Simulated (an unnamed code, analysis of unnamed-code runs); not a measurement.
## O_i (8-fold void) in MgO (Fm-3m), charge −2

Aim: the structure, spin and electronic states of O_i (8-fold void) in MgO (Fm-3m) with charge −2. The model is a cell of 54 host atoms with 1 O put in.

Calculated with the unnamed code; plane-wave PAW DFT, PBEsol; relaxation and single points of a defect supercell at fixed charge in a uniform background.

**1. Set-up**

The cell holds 55 atoms: 27 Mg and 28 O. Cell: a = 8.941 Å, b = 8.941 Å, c = 8.941 Å, α = 60.0°, β = 60.0°, γ = 60.0°. It derives from MgO (space group Fm-3m). Nearest the centre at fractional (0.250, 0.250, 0.917): O55 at 0.00 Å, Mg25 at 1.83 Å, O2 at 1.83 Å, Mg7 at 1.83 Å, O24 at 1.83 Å, O12 at 1.83 Å, Mg19 at 1.83 Å, Mg29 at 1.83 Å. The cell carries charge −2.

Known beforehand: the electronic dielectric constant, 3.24, and the static one, 10.37, from a response run on this crystal (DFPT, PBEsol) at that run's own cell.

The cell's shortest repeat is 8.9 Å.

**2. Relaxing the atoms, PBEsol**

Each atom starts 0.05 Å or so off its site in a random direction: a symmetric start keeps its symmetry, and would miss off-centre moves and Jahn–Teller distortions. Forces are taken at the zone centre alone. The cell holds 2 electrons more than the neutral one, with a uniform background that keeps it neutral on the whole.

qm2.relax_smeared/input.yaml

```yaml
crystal:
  lattice:
    - [0.0, 6.32229854, 6.32229854]
    - [6.32229854, 0.0, 6.32229854]
    - [6.32229854, 6.32229854, 0.0]
  atoms:
    - { symbol: Mg, position: [0.0, 0.0, 0.0] }
    - { symbol: O, position: [0.16666667, 0.16666667, 0.16666667] }
    - { symbol: Mg, position: [0.0, 0.0, 0.33333333] }
    - { symbol: O, position: [0.16666667, 0.16666667, 0.5] }
    - { symbol: Mg, position: [0.0, 0.0, 0.66666667] }
    - { symbol: O, position: [0.16666667, 0.16666667, 0.83333333] }
    - { symbol: Mg, position: [0.0, 0.33333333, 0.0] }
    - { symbol: O, position: [0.16666667, 0.5, 0.16666667] }
    - { symbol: Mg, position: [0.0, 0.33333333, 0.33333333] }
    - { symbol: O, position: [0.16666667, 0.5, 0.5] }
    - { symbol: Mg, position: [0.0, 0.33333333, 0.66666667] }
    - { symbol: O, position: [0.16666667, 0.5, 0.83333333] }
    - { symbol: Mg, position: [0.0, 0.66666667, 0.0] }
    - { symbol: O, position: [0.16666667, 0.83333333, 0.16666667] }
    - { symbol: Mg, position: [0.0, 0.66666667, 0.33333333] }
    - { symbol: O, position: [0.16666667, 0.83333333, 0.5] }
    - { symbol: Mg, position: [0.0, 0.66666667, 0.66666667] }
    - { symbol: O, position: [0.16666667, 0.83333333, 0.83333333] }
    - { symbol: Mg, position: [0.33333333, 0.0, 0.0] }
    - { symbol: O, position: [0.5, 0.16666667, 0.16666667] }
    - { symbol: Mg, position: [0.33333333, 0.0, 0.33333333] }
    - { symbol: O, position: [0.5, 0.16666667, 0.5] }
    - { symbol: Mg, position: [0.33333333, 0.0, 0.66666667] }
    - { symbol: O, position: [0.5, 0.16666667, 0.83333333] }
    - { symbol: Mg, position: [0.33333333, 0.33333333, 0.0] }
    - { symbol: O, position: [0.5, 0.5, 0.16666667] }
    - { symbol: Mg, position: [0.33333333, 0.33333333, 0.33333333] }
    - { symbol: O, position: [0.5, 0.5, 0.5] }
    - { symbol: Mg, position: [0.33333333, 0.33333333, 0.66666667] }
    - { symbol: O, position: [0.5, 0.5, 0.83333333] }
    - { symbol: Mg, position: [0.33333333, 0.66666667, 0.0] }
    - { symbol: O, position: [0.5, 0.83333333, 0.16666667] }
    - { symbol: Mg, position: [0.33333333, 0.66666667, 0.33333333] }
    - { symbol: O, position: [0.5, 0.83333333, 0.5] }
    - { symbol: Mg, position: [0.33333333, 0.66666667, 0.66666667] }
    - { symbol: O, position: [0.5, 0.83333333, 0.83333333] }
    - { symbol: Mg, position: [0.66666667, 0.0, 0.0] }
    - { symbol: O, position: [0.83333333, 0.16666667, 0.16666667] }
    - { symbol: Mg, position: [0.66666667, 0.0, 0.33333333] }
    - { symbol: O, position: [0.83333333, 0.16666667, 0.5] }
    - { symbol: Mg, position: [0.66666667, 0.0, 0.66666667] }
    - { symbol: O, position: [0.83333333, 0.16666667, 0.83333333] }
    - { symbol: Mg, position: [0.66666667, 0.33333333, 0.0] }
    - { symbol: O, position: [0.83333333, 0.5, 0.16666667] }
    - { symbol: Mg, position: [0.66666667, 0.33333333, 0.33333333] }
    - { symbol: O, position: [0.83333333, 0.5, 0.5] }
    - { symbol: Mg, position: [0.66666667, 0.33333333, 0.66666667] }
    - { symbol: O, position: [0.83333333, 0.5, 0.83333333] }
    - { symbol: Mg, position: [0.66666667, 0.66666667, 0.0] }
    - { symbol: O, position: [0.83333333, 0.83333333, 0.16666667] }
    - { symbol: Mg, position: [0.66666667, 0.66666667, 0.33333333] }
    - { symbol: O, position: [0.83333333, 0.83333333, 0.5] }
    - { symbol: Mg, position: [0.66666667, 0.66666667, 0.66666667] }
    - { symbol: O, position: [0.83333333, 0.83333333, 0.83333333] }
    - { symbol: O, position: [0.25, 0.25, 0.916667] }
  host:
    repeats: [3, 3, 3]
    atoms:
      - { symbol: Mg, position: [0.0, 0.0, 0.0] }
      - { symbol: O, position: [0.5, 0.5, 0.5] }
total_charge: -2
basis:
  ecutwfc: 420
  xc_grid: 2
hamiltonian:
  xc: pbesol
  pseudopotentials: { kind: paw, paw: { folder: soft_1 }, xc_functional: pbe }
kpoints:
  mp_grid: { grid: [1, 1, 1] }
scf:
  occupations: { method: fermi_dirac, width: 0.01 }
  max_iter: 80
output:
  forces: true
  charged_corrections:
    epsilon: 3.24
    static_epsilon: 10.37
    defect_position: [0.25, 0.25, 0.916667]
relax:
  f_tol: 0.01
  max_steps: 80
  random_displacement: { amplitude: 0.05, seed: 1718 }
checkpoint:
  write: "../qm2.relax_smeared.run"
  compress: false
  write_wavefunctions: true
  write_every: 100000
```

Started as:

```bash
dft run input.yaml --threads 4 --pin off --max-ram 7536MiB --backend cpu --events-out ev --progress --plain --runs-dir out
```

Numbers of over 12 decimals in the logs are rounded to 6 here.

Output:

```text
[... repeated set-up lines and file paths are left out, and long positions are rounded to six places ...]
Engine: dft, aarch64-unknown-linux-gnu
Pseudopotentials: kind: paw
Pseudopotential: Mg, paw, valence charge 10, recommended cutoff 420 eV (normal), soft_1/Mg.paw
Pseudopotential: O, paw, valence charge 6, recommended cutoff 420 eV (normal), soft_1/O.paw
Functional definition: PBEsol
  exchange = pbesol_x
  correlation = pbesol_c
Crystal: 55 atoms, lattice volume = 505.423 Å³
Basis set: ecut = 420 eV, 9841 PW (Γ), exchange–correlation on 120×120×120 points (8 copies of the dense FFT grid, shifted against one another)
Bands: 275, of which v1, the nominal top of the filled ones, is band 220 counted from 1 (219 counted from 0)
Symmetry: 1 space group operations
k-points: 1
Non-local potential: Mg, projectors of the file, l = 0: 3, l = 1: 2, l = 2: 1
Non-local potential: O, projectors of the file, l = 0: 2, l = 1: 2, l = 2: 1
PAW form: soft (Blöchl's): semilocal exchange-correlation on the pseudo side does not see the compensation charge
PAW frozen core: Mg, regenerated for the run's functional, and the local potential with it (the file was generated under x = pbe(κ = 0.804, μ = 0.219515), c = pbe(β = 0.066725))
PAW frozen core: O, regenerated for the run's functional, and the local potential with it (the file was generated under x = pbe(κ = 0.804, μ = 0.219515), c = pbe(β = 0.066725))
PAW one-centre angular grid: Mg, 110 points (default); XC on 64 Gauss nodes
PAW one-centre angular grid: O, 110 points (default); XC on 64 Gauss nodes
Initial density: superposition of atomic densities (chi_scale 0.1, normalization cell, long waves kept (reshape's long-wave potential 0.30 eV rms))
Initial wavefunctions: pseudopotential atomic-orbital guess
Functional: x = pbesol(κ = 0.804, μ = 0.123457), c = pbesol(β = 0.046)
SCF iter   1: F=—  HF=-67369.939313 eV  |F-HF|=—  |Δ(HF+E_count)|=         —  Δρ=6.84e-2  dr2=1.37e1  ethr=3.10e-3  ⟨swp⟩=6.0  Hψ=1157  notcnv=0
preconditioner: auto → Resta (q_TF=auto, 2.666 Å⁻¹)  ε∞=3.6  [insulator: Δε(μ)=0.254 eV  Ē_g=15.427 eV  σ=0.010 eV  W_gap=1.00  n_scr=168 (ndim 8)  ℏωp=24.7 eV  f_vac=0.000  D(μ)=0.00/eV (n_scr^D=0)  ε∞_Penn≈3.6]
SCF iter   2: F=—  HF=-67370.368977 eV  |F-HF|=—  |Δ(HF+E_count)|=   4.30e-1  Δρ=4.89e-2  dr2=1.25e1  ethr=3.10e-3  ⟨swp⟩=3.0  Hψ=412  notcnv=0  defer=46
SCF iter   3: F=—  HF=-67371.376254 eV  |F-HF|=—  |Δ(HF+E_count)|=    1.01e0  Δρ=3.61e-2  dr2=7.18e0  ethr=2.84e-3  ⟨swp⟩=2.0  Hψ=438  notcnv=0  defer=46
SCF iter   4: F=—  HF=-67371.110964 eV  |F-HF|=—  |Δ(HF+E_count)|=   2.65e-1  Δρ=2.36e-2  dr2=4.00e0  ethr=1.63e-3  ⟨swp⟩=2.0  Hψ=329  notcnv=0  defer=46
SCF iter   5: F=—  HF=-67370.661516 eV  |F-HF|=—  |Δ(HF+E_count)|=   4.49e-1  Δρ=3.94e-2  dr2=8.23e0  ethr=9.10e-4  ⟨swp⟩=2.0  Hψ=323  notcnv=0  defer=46
SCF iter   6: F=—  HF=-67370.509764 eV  |F-HF|=—  |Δ(HF+E_count)|=   1.52e-1  Δρ=7.86e-3  dr2=6.18e-1  ethr=9.10e-4  ⟨swp⟩=1.0  Hψ=317  notcnv=0  defer=46
SCF iter   7: F=—  HF=-67370.520882 eV  |F-HF|=—  |Δ(HF+E_count)|=   1.11e-2  Δρ=1.06e-2  dr2=8.21e-1  ethr=1.40e-4  ⟨swp⟩=1.0  Hψ=229  notcnv=0  defer=46
SCF iter   8: F=—  HF=-67370.553225 eV  |F-HF|=—  |Δ(HF+E_count)|=   3.23e-2  Δρ=2.52e-2  dr2=6.16e0  ethr=1.40e-4  ⟨swp⟩=1.0  Hψ=229  notcnv=0  defer=46  recentre
SCF iter   9: F=—  HF=-67370.508872 eV  |F-HF|=—  |Δ(HF+E_count)|=   4.44e-2  Δρ=7.95e-3  dr2=3.08e-1  ethr=1.40e-4  ⟨swp⟩=1.0  Hψ=229  notcnv=0  defer=46
SCF iter  10: F=—  HF=-67370.507471 eV  |F-HF|=—  |Δ(HF+E_count)|=   1.40e-3  Δρ=7.71e-3  dr2=4.42e-1  ethr=6.99e-5  ⟨swp⟩=1.0  Hψ=317  notcnv=0  defer=46
SCF iter  11: F=—  HF=-67370.504251 eV  |F-HF|=—  |Δ(HF+E_count)|=   3.22e-3  Δρ=6.34e-3  dr2=2.46e-1  ethr=6.99e-5  ⟨swp⟩=1.0  Hψ=229  notcnv=0  defer=46
SCF iter  12: F=—  HF=-67370.502490 eV  |F-HF|=—  |Δ(HF+E_count)|=   1.76e-3  Δρ=1.10e-3  dr2=3.43e-3  ethr=5.59e-5  ⟨swp⟩=1.0  Hψ=229  notcnv=0  defer=46
SCF iter  13: F=—  HF=-67370.502644 eV  |F-HF|=—  |Δ(HF+E_count)|=   1.54e-4  Δρ=2.09e-3  dr2=2.36e-2  ethr=7.80e-7  ⟨swp⟩=1.0  Hψ=229  notcnv=0  defer=46
SCF iter  14: F=—  HF=-67370.502467 eV  |F-HF|=—  |Δ(HF+E_count)|=   1.76e-4  Δρ=1.12e-3  dr2=7.25e-3  ethr=7.80e-7  ⟨swp⟩=1.0  Hψ=229  notcnv=0  defer=46
SCF iter  15: F=—  HF=-67370.502416 eV  |F-HF|=—  |Δ(HF+E_count)|=   5.16e-5  Δρ=3.05e-4  dr2=6.06e-4  ethr=7.80e-7  ⟨swp⟩=1.0  Hψ=229  notcnv=0  defer=46
SCF iter  16: F=—  HF=-67370.501538 eV  |F-HF|=—  |Δ(HF+E_count)|=   8.78e-4  Δρ=6.94e-5  dr2=3.26e-5  ethr=1.38e-7  ⟨swp⟩=1.0  Hψ=229  notcnv=0  defer=46
SCF iter  17: F=—  HF=-67370.501538 eV  |F-HF|=—  |Δ(HF+E_count)|=   1.41e-8  Δρ=6.55e-5  dr2=2.47e-5  ethr=7.40e-9  ⟨swp⟩=1.0  Hψ=229  notcnv=0  defer=46
SCF iter  18: F=—  HF=-67370.501538 eV  |F-HF|=—  |Δ(HF+E_count)|=   1.96e-7  Δρ=2.45e-5  dr2=2.97e-6  ethr=5.61e-9  ⟨swp⟩=1.0  Hψ=229  notcnv=0  defer=46
SCF iter  19: F=-67370.501538 eV  HF=-67370.501538 eV  |F-HF|=2.64e-8  |Δ(HF+E_count)|=   2.92e-8  Δρ=4.68e-6  dr2=5.13e-8  ethr=5.68e-10  ⟨swp⟩=2.0  Hψ=490  notcnv=0
SCF 1 converged in 19 iterations: F = -67370.501538 eV  dr2 = 5.13e-8
  greatest PAW one-centre occupation: 1.000 electrons in one spin orbital (limit 2), on the Mg atom at site 6 (counted from 0), in its partial waves of l = 0
relax step   1: F+E_penalty+E_count = -67370.50153807 eV  Δ(F+E_penalty+E_count) = +0.000e0 eV  max|allowed force component| = 5.833e0 eV/Å  Δτ_max = 0.0000 Å  (19 SCF iters, dr2 threshold 2.50e-6 eV, accepted)
[... the SCF cycles and remarks between the steps are left out from here to the last step ...]
relax step   2: F+E_penalty+E_count = -67375.87623720 eV  Δ(F+E_penalty+E_count) = -5.375e0 eV  max|allowed force component| = 3.371e0 eV/Å  Δτ_max = 0.1952 Å  (18 SCF iters, dr2 threshold 1.00e-4 eV, accepted)
relax step   3: F+E_penalty+E_count = -67378.40564354 eV  Δ(F+E_penalty+E_count) = -2.529e0 eV  max|allowed force component| = 7.273e-1 eV/Å  Δτ_max = 0.1966 Å  (6 SCF iters, dr2 threshold 1.00e-4 eV, accepted)
relax step   4: F+E_penalty+E_count = -67378.67585130 eV  Δ(F+E_penalty+E_count) = -2.702e-1 eV  max|allowed force component| = 1.854e-1 eV/Å  Δτ_max = 0.0767 Å  (6 SCF iters, dr2 threshold 3.31e-5 eV, accepted)
relax step   5: F+E_penalty+E_count = -67378.68561488 eV  Δ(F+E_penalty+E_count) = -9.764e-3 eV  max|allowed force component| = 5.997e-3 eV/Å  Δτ_max = 0.0167 Å  (6 SCF iters, dr2 threshold 2.15e-6 eV, accepted)
iter 1 solved again at ethr=5.33e-12 eV; its pass at ethr=3.10e-3 eV (dr2=2.35e-8 eV) is discarded
SCF iter   1: F=—  HF=-67378.685982 eV  |F-HF|=—  |Δ(HF+E_count)|=         —  Δρ=2.29e-6  dr2=2.27e-8  ethr=5.33e-12  ⟨swp⟩=2.0  Hψ=945  notcnv=0  defer=46
SCF iter   2: F=—  HF=-67378.685615 eV  |F-HF|=—  |Δ(HF+E_count)|=   3.67e-4  Δρ=1.28e-6  dr2=8.46e-9  ethr=5.15e-12  ⟨swp⟩=2.0  Hψ=934  notcnv=0
iter 3 did not close the SCF: its close was put off for the readings that it lacked (scf_convergence_deferred on its scf_iter line)
SCF iter   3: F=-67378.685615 eV  HF=-67378.685615 eV  |F-HF|=1.54e-9  |Δ(HF+E_count)|=  3.20e-10  Δρ=6.99e-7  dr2=3.60e-9  ethr=1.92e-12  ⟨swp⟩=2.0  Hψ=232  notcnv=0  defer=46
iter 4 did not close the SCF: its close was put off for the readings that it lacked (scf_convergence_deferred on its scf_iter line)
SCF iter   4: F=-67378.685615 eV  HF=-67378.685615 eV  |F-HF|=0.00e0  |Δ(HF+E_count)|=  5.53e-10  Δρ=2.61e-7  dr2=1.73e-10  ethr=1.00e-12  ⟨swp⟩=2.0  Hψ=345  notcnv=0  defer=46
iter 5 did not close the SCF: its close was put off for the readings that it lacked (scf_convergence_deferred on its scf_iter line)
SCF iter   5: F=-67378.685615 eV  HF=-67378.685615 eV  |F-HF|=4.37e-11  |Δ(HF+E_count)|=  1.46e-11  Δρ=1.51e-7  dr2=4.19e-11  ethr=1.00e-12  ⟨swp⟩=1.0  Hψ=229  notcnv=0  defer=46
iter 6 did not close the SCF: its close was put off for the readings that it lacked (scf_convergence_deferred on its scf_iter line)
SCF iter   6: F=-67378.685615 eV  HF=-67378.685615 eV  |F-HF|=0.00e0  |Δ(HF+E_count)|=  2.91e-11  Δρ=6.38e-8  dr2=8.94e-12  ethr=1.00e-12  ⟨swp⟩=1.0  Hψ=229  notcnv=0  defer=46
SCF iter   7: F=-67378.685615 eV  HF=-67378.685615 eV  |F-HF|=1.46e-11  |Δ(HF+E_count)|=  1.46e-11  Δρ=2.42e-8  dr2=1.27e-12  ethr=1.00e-12  ⟨swp⟩=1.0  Hψ=508  notcnv=0
SCF 6 converged in 7 iterations: F = -67378.685615 eV  dr2 = 1.27e-12
relax step   6: F+E_penalty+E_count = -67378.68561488 eV  Δ(F+E_penalty+E_count) = -4.511e-9 eV  max|allowed force component| = 6.010e-3 eV/Å  Δτ_max = 0.0000 Å  (7 SCF iters, accepted)
NSCF: frozen V_eff on 1 k-points
the band table was solved once a step of the walk had ended and its energy, with any forces and stress, was formed, with the checks that follow a solve (977 applications of the Hamiltonian). They found nothing against the state; [...]
SCF converged after 7 iterations
Free energy (F): -67378.685615 eV
Harris-Foulkes:  -67378.685615 eV  (|F-HF|=1.46e-11)
Internal energy: -67378.685615 eV  (E = F + TS)
E sigma→0 (E₀):  -67378.685615 eV
Fermi energy:    11.606768 eV
--- Per-component energies (eV) ---
  E_band       = -7813.196480
  E_kinetic    = 6785.876387
  E_local      = -46002.281430  (includes V_loc(G=0)·N_el)
  E_nonlocal   = 6749.365055
  E_hartree    = 15277.361367
  E_xc         = -2779.855612
  E_vxc        = -3581.187514  (∫ρ·V_xc dr)
  E_paw        = -12208.548125  (= ΣΔE_a)
  E_vpaw       = -2319.711843  (= ΣTr[D̂ρ^β])
  E_aug_tail   = 0.020202  (compensation charges beyond the density's cutoff)
  E_ewald      = -35203.200803
  E_core_change = 2.577344  (= ΣΔE_core)
  E_smearing   = -0.000000  (= −TS)
  E_closure    = 0.000000  (closes the sum)
  E_deformation_potential = -36.874718  (in the stress; not in F)
  Σ components = -67378.685615   (vs F -67378.685615, Δ=0.00e0)
--- Forces (eV/Å), atoms counted from 1 ---
  atom   1  Mg    -0.00009773     0.00042338     0.00134408
  atom   2  O     -0.00321288    -0.00473022     0.00120924
  [... 3 atoms left out ...]
  atom   6  O      0.00125217     0.00016439     0.00380157
  atom   7  Mg    -0.00258797     0.00594010     0.00498117
  [... 1 atom left out ...]
  atom   9  Mg     0.00074379     0.00015779     0.00057854
  [... 2 atoms left out ...]
  atom  12  O     -0.00282634     0.00081510    -0.00163845
  [... 6 atoms left out ...]
  atom  19  Mg     0.00179737    -0.00116253     0.00482219
  [... 4 atoms left out ...]
  atom  24  O      0.00181417    -0.00381214    -0.00397513
  atom  25  Mg    -0.00109941    -0.00121906    -0.00287235
  [... 3 atoms left out ...]
  atom  29  Mg     0.00245863     0.00529437    -0.00601022
  [... 25 atoms left out ...]
  atom  55  O      0.00006735     0.00381555     0.00264156
  max |Σ_I F_I| component: 8.68e-7 eV/Å
--- Charged-cell corrections in eV (Makov–Payne, q = -2.000 e, ε = 10.370) ---
  F (periodic)     = -67378.685615  (uncorrected; the corrections below are reported, never added to it)
  E_corr1          = +1.006988  (monopole, q²α_M/2εL)
  F Makov-Payne    = -67377.678627  (F + E_corr1; no measured alignment; for a localised charge, not one spread in a band: unchecked)
  no potential alignment in this run, which stands beside a crystal: run the host's input off dft write-host-input, and read the two finished runs by dft place-levels (neither reads a slab, a wire or a sheet, whose cell leaves a vacuum)
--- Band table (eV) ---
  k-point 0: bands = ["-64.2958", "-64.2932", "-64.2930", "-64.2927", [... 267 left out ...] "20.2856", "20.4763", "20.4769", "20.4775"]
--- Relaxed structure (6 steps of the walk, 6 accepted, 0 SCFs on fresh bases) ---
  F+E_penalty+E_count = -67378.68561488 eV   max|allowed force component| = 6.010e-3 eV/Å
  atoms:
    - { symbol: Mg, position: [-0.000108, -0.000890, -0.003262] }
    - { symbol: O, position: [0.147936, 0.147004, 0.224687] }
    [... 3 atoms left out ...]
    - { symbol: O, position: [0.147682, 0.146841, 0.813210] }
    - { symbol: Mg, position: [-0.000373, 0.333590, -0.000396] }
    [... 1 atom left out ...]
    - { symbol: Mg, position: [4.062572019866706e-5, 0.330553, 0.336801] }
    [... 2 atoms left out ...]
    - { symbol: O, position: [0.147854, 0.558713, 0.813058] }
    [... 6 atoms left out ...]
    - { symbol: Mg, position: [0.334169, -0.000950, -0.000321] }
    [... 4 atoms left out ...]
    - { symbol: O, position: [0.559363, 0.147169, 0.813134] }
    - { symbol: Mg, position: [0.334337, 0.333488, -0.000452] }
    [... 3 atoms left out ...]
    - { symbol: Mg, position: [0.334429, 0.333746, 0.664959] }
    [... 25 atoms left out ...]
    - { symbol: O, position: [0.250531, 0.249984, 0.915880] }
```

It took 20 s on 4 threads of Arm Neoverse V2, shared host; peak memory 0.75 GiB; 72 s of CPU time.

Relaxation path:

```tsv
step	energy less that of the first step (eV)	largest force component (eV/Å)
1	0.0000	5.8328
2	-5.3747	3.3715
3	-7.9041	0.7273
4	-8.1743	0.1854
5	-8.1841	0.0060
6	-8.1841	0.0060
```

The atoms that moved most (Å, from the sites as typed, ahead of the random displacement, the mean shift of all atoms taken out):

```tsv
atom	dx	dy	dz	length
O6	-0.248	-0.248	-0.249	0.430
O12	0.248	-0.247	0.248	0.429
O2	0.247	0.248	-0.247	0.428
O24	-0.246	0.247	0.248	0.428
Mg1	-0.022	-0.022	-0.010	0.032
Mg47	-0.021	0.022	0.010	0.032
Mg17	0.022	-0.009	0.022	0.032
Mg3	0.022	0.022	-0.009	0.032
```

The largest force component ends at 0.0060 eV/Å, within the tolerance of 0.01 eV/Å. The energy fell by 8.18 eV, counted from the randomly displaced start.

Neighbours of O55 at the end:

```tsv
atom	distance (Å)
Mg7	1.832
Mg29	1.832
Mg19	1.832
Mg25	1.832
O6	2.253
O12	2.254
O2	2.254
O24	2.255
```

(Part 1 of 2 ends here.)

[Logs are printed without paths, hosts, clocks, repeated set-up lines and the standing remarks that a program may print on its own settings, such as how far it seeks lower states.]

[Hosts, paths, dates, database ids (printed as entryN), source tags and the programs' standing remarks are cut or masked in the printed files.]

[A defect's name tells the site on which it was built; relaxed atoms can leave that site.]

[For some hosts the program warned that the k-mesh of the response run may be too coarse for force constants and the static dielectric constant; such warnings are not shown here.]
